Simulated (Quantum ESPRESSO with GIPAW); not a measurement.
**KBH4: NMR parameters from first principles**

Aim: the magnetic shielding of every site in KBH4.

Calculated with Quantum ESPRESSO with GIPAW 8.0dev (patched build); DFT, PBEsol, plane-wave PAW (pslibrary 1.0.0 recipes), scalar-relativistic, GIPAW; a patched development version of the program.

## (1) The structure

The structure is tetragonal, space group P4_2/nmc (No. 137). Conventional cell: a = 4.684 Å, b = 4.684 Å, c = 6.571 Å, α = 90.00°, β = 90.00°, γ = 90.00°. Nearest to K lie 12 H at 2.76 to 2.79 Å and 6 B at 3.29 to 3.31 Å. B has 4 H at 1.23 Å and 6 K at 3.29 to 3.31 Å nearest. Nearest to H lie 1 B at 1.23 Å and 4 H at 2.02 to 2.67 Å and 3 K at 2.76 to 2.79 Å. Farther neighbours are not listed.

The cell is an entry of the Crystallography Open Database; it need not be the form that is stable at ambient conditions.

This structure had its atoms relaxed beforehand (DFT, PBEsol, plane-wave PAW (pslibrary 1.0.0 recipes), Quantum ESPRESSO with GIPAW), starting from the database entry, since shieldings follow bond lengths closely.

## (2) Self-consistent run

The shielding is a linear response of the occupied states, which this run provides. It is converged far beyond what an energy needs, since the response uses the wavefunctions themselves. No empty states are asked for: the response is solved without them. The mesh has a spacing of 0.32 Å⁻¹ at most. The PAW files were made with ld1.x from the pslibrary 1.0.0 recipes, with GIPAW reconstruction switched on.

run_scf.py reads:

```python
from ase import Atoms
from ase.calculators.espresso import Espresso, EspressoProfile

atoms = Atoms(
    ['K', 'K', 'B', 'B', 'H', 'H', 'H', 'H', 'H', 'H', 'H', 'H'],
    cell=[
        [4.68360000, 0.00000000, 0.00000000],
        [0.00000000, 4.68360000, 0.00000000],
        [0.00000000, 0.00000000, 6.57070000],
    ],
    scaled_positions=[
        [0.50000000, 0.50000000, 0.50000000],
        [0.00000000, 0.00000000, -0.00000000],
        [0.50000000, 0.50000000, 0.00000000],
        [0.00000000, 0.00000000, 0.50000000],
        [0.28479351, 0.50000000, 0.10842011],
        [-0.00000000, 0.78479351, 0.60842011],
        [0.71520649, 0.50000000, 0.10842011],
        [-0.00000000, 0.21520649, 0.60842011],
        [0.78479351, 0.00000000, 0.39157989],
        [0.50000000, 0.71520649, 0.89157989],
        [0.21520649, -0.00000000, 0.39157989],
        [0.50000000, 0.28479351, 0.89157989],
    ],
    pbc=True,
)
atoms.calc = Espresso(
    profile=EspressoProfile(command='mpirun -np 4 pw.x -nk 4', pseudo_dir='./'),
    pseudopotentials={
        'K': 'K.pbesol-spn-kjpaw_psl.1.0.0-gipaw.UPF',
        'B': 'B.pbesol-n-kjpaw_psl.1.0.0-gipaw.UPF',
        'H': 'H.pbesol-kjpaw_psl.1.0.0-gipaw.UPF',
    },
    input_data={
        'control': {'calculation': 'scf', 'prefix': 'x', 'outdir': './tmp/'},
        'system': {'ecutwfc': 55, 'ecutrho': 330, 'nbnd': 16},
        'electrons': {'conv_thr': 1.0e-10, 'mixing_beta': 0.7, 'electron_maxstep': 100},
    },
    kpts=(5, 5, 3),
    koffset=(1, 1, 1),
)
print('energy', atoms.get_potential_energy(), 'eV')
```

ASE writes espresso.pwi from it and starts pw.x, whose log goes to espresso.pwo.

espresso.pwi reads:

```
&CONTROL
   calculation      = 'scf'
   outdir           = './tmp/'
   prefix           = 'x'
   pseudo_dir       = './'
/
&SYSTEM
   nbnd             = 16
   ecutwfc          = 55
   ecutrho          = 330
   ntyp             = 3
   nat              = 12
   ibrav            = 0
/
&ELECTRONS
   electron_maxstep = 100
   conv_thr         = 1e-10
   mixing_beta      = 0.7
/
&IONS
/
&CELL
/
&FCP
/
&RISM
/
ATOMIC_SPECIES
K 39.0983 K.pbesol-spn-kjpaw_psl.1.0.0-gipaw.UPF
B 10.81 B.pbesol-n-kjpaw_psl.1.0.0-gipaw.UPF
H 1.008 H.pbesol-kjpaw_psl.1.0.0-gipaw.UPF

K_POINTS automatic
5 5 3  1 1 1

CELL_PARAMETERS angstrom
4.68360000000000 0.00000000000000 0.00000000000000
0.00000000000000 4.68360000000000 0.00000000000000
0.00000000000000 0.00000000000000 6.57070000000000

ATOMIC_POSITIONS angstrom
K 2.3418000000 2.3418000000 3.2853500000  
K 0.0000000000 0.0000000000 0.0000000000  
B 2.3418000000 2.3418000000 0.0000000000  
B 0.0000000000 0.0000000000 3.2853500000  
H 1.3338588834 2.3418000000 0.7123960168  
H 0.0000000000 3.6756588834 3.9977460168  
H 3.3497411166 2.3418000000 0.7123960168  
H 0.0000000000 1.0079411166 3.9977460168  
H 3.6756588834 0.0000000000 2.5729539832  
H 2.3418000000 3.3497411166 5.8583039832  
H 1.0079411166 0.0000000000 2.5729539832  
H 2.3418000000 1.3338588834 5.8583039832
```

On the command line:

```console
python run_scf.py
```

The log of the run:

```text
Warning: card &CELL ignored
Warning: card &FCP ignored
Warning: card &RISM ignored

     using ibrav=0 with symmetry is DISCOURAGED, use correct ibrav instead

     bravais-lattice index     =            0
     lattice parameter (alat)  =       8.8507  a.u.
     unit-cell volume          =     972.6752 (a.u.)^3
     number of atoms/cell      =           12
     number of atomic types    =            3
     number of electrons       =        32.00
     number of Kohn-Sham states=           16
     kinetic-energy cutoff     =      55.0000  Ry
     charge density cutoff     =     330.0000  Ry
     scf convergence threshold =      1.0E-10
     mixing beta               =       0.7000
     number of iterations used =            8  plain     mixing
     Exchange-correlation= SLA-PW-PSX-PSC
                           (   1   4  10   8   0   0   0)
[...]
K                 9.00    39.09830     K ( 1.00)
     B                 3.00    10.81000     B ( 1.00)
     H                 1.00     1.00800     H ( 1.00)

     16 Sym. Ops., with inversion, found ( 8 have fractional translation)
[...]
number of k points=    12
[...]
Dense  grid:    98491 G-vectors     FFT dimensions: (  54,  54,  72)

     Smooth grid:    53515 G-vectors     FFT dimensions: (  48,  48,  60)

     Check: negative core charge=   -0.000001

     Initial potential from superposition of free atoms

     starting charge      31.9622, renormalised to      32.0000
     Starting wfcs are   32 randomized atomic wfcs

     Self-consistent Calculation

     iteration #  1     ecut=    55.00 Ry     beta= 0.70
     Davidson diagonalization with overlap
     ethr =  1.00E-02,  avg # of iterations =  2.0

     total energy              =    -254.39765040 Ry
     estimated scf accuracy    <       1.19683249 Ry

     iteration #  2     ecut=    55.00 Ry     beta= 0.70
     Davidson diagonalization with overlap
     ethr =  3.74E-03,  avg # of iterations =  2.0

     total energy              =    -254.65860480 Ry
     estimated scf accuracy    <       0.21513685 Ry

     iteration #  3     ecut=    55.00 Ry     beta= 0.70
     Davidson diagonalization with overlap
     ethr =  6.72E-04,  avg # of iterations =  2.0

     total energy              =    -254.69572535 Ry
     estimated scf accuracy    <       0.00271643 Ry

[...]
total energy              =    -254.69656413 Ry
[...]
iteration #  9     ecut=    55.00 Ry     beta= 0.70
     Davidson diagonalization with overlap
     ethr =  2.23E-11,  avg # of iterations =  2.0

     total energy              =    -254.69656413 Ry
     estimated scf accuracy    <          2.1E-09 Ry

     iteration # 10     ecut=    55.00 Ry     beta= 0.70
     Davidson diagonalization with overlap
     ethr =  6.54E-12,  avg # of iterations =  2.0

     End of self-consistent calculation
     [one-electron energies left out]

!    total energy              =    -254.69656413 Ry
     total all-electron energy =     -2513.754880 Ry
     estimated scf accuracy    <          1.6E-11 Ry

     The total energy is the sum of the following terms:
     one-electron contribution =     -52.83323878 Ry
     hartree contribution      =      35.08143435 Ry
     xc contribution           =     -33.67068996 Ry
     ewald contribution        =     -85.50394993 Ry
     one-center paw contrib.   =    -117.77011981 Ry

     convergence has been achieved in  10 iterations
[...]
JOB DONE.
```

The job ended after 18 s (4 MPI ranks of Arm Neoverse V1, shared host; peak memory 0.77 GiB; 69 s of CPU time).

It converged in 10 cycles to an estimated accuracy of 2e-11 Ry, on 12 irreducible k-points.

(Part 1 of 2 ends here.)

[Banner, clock, file and message-heading lines were taken out of the pw.x and gipaw.x logs.]

[Logs are printed without paths, hosts, clocks, repeated set-up lines and the standing remarks that a program may print on its own settings, such as how far it seeks lower states.]

[Hosts, paths, dates, database ids (printed as entryN), source tags and the programs' standing remarks are cut or masked in the printed files.]

[Where no reference line passes its bar on scatter, no shift is given, so a measured shift of this compound may stand uncompared.]
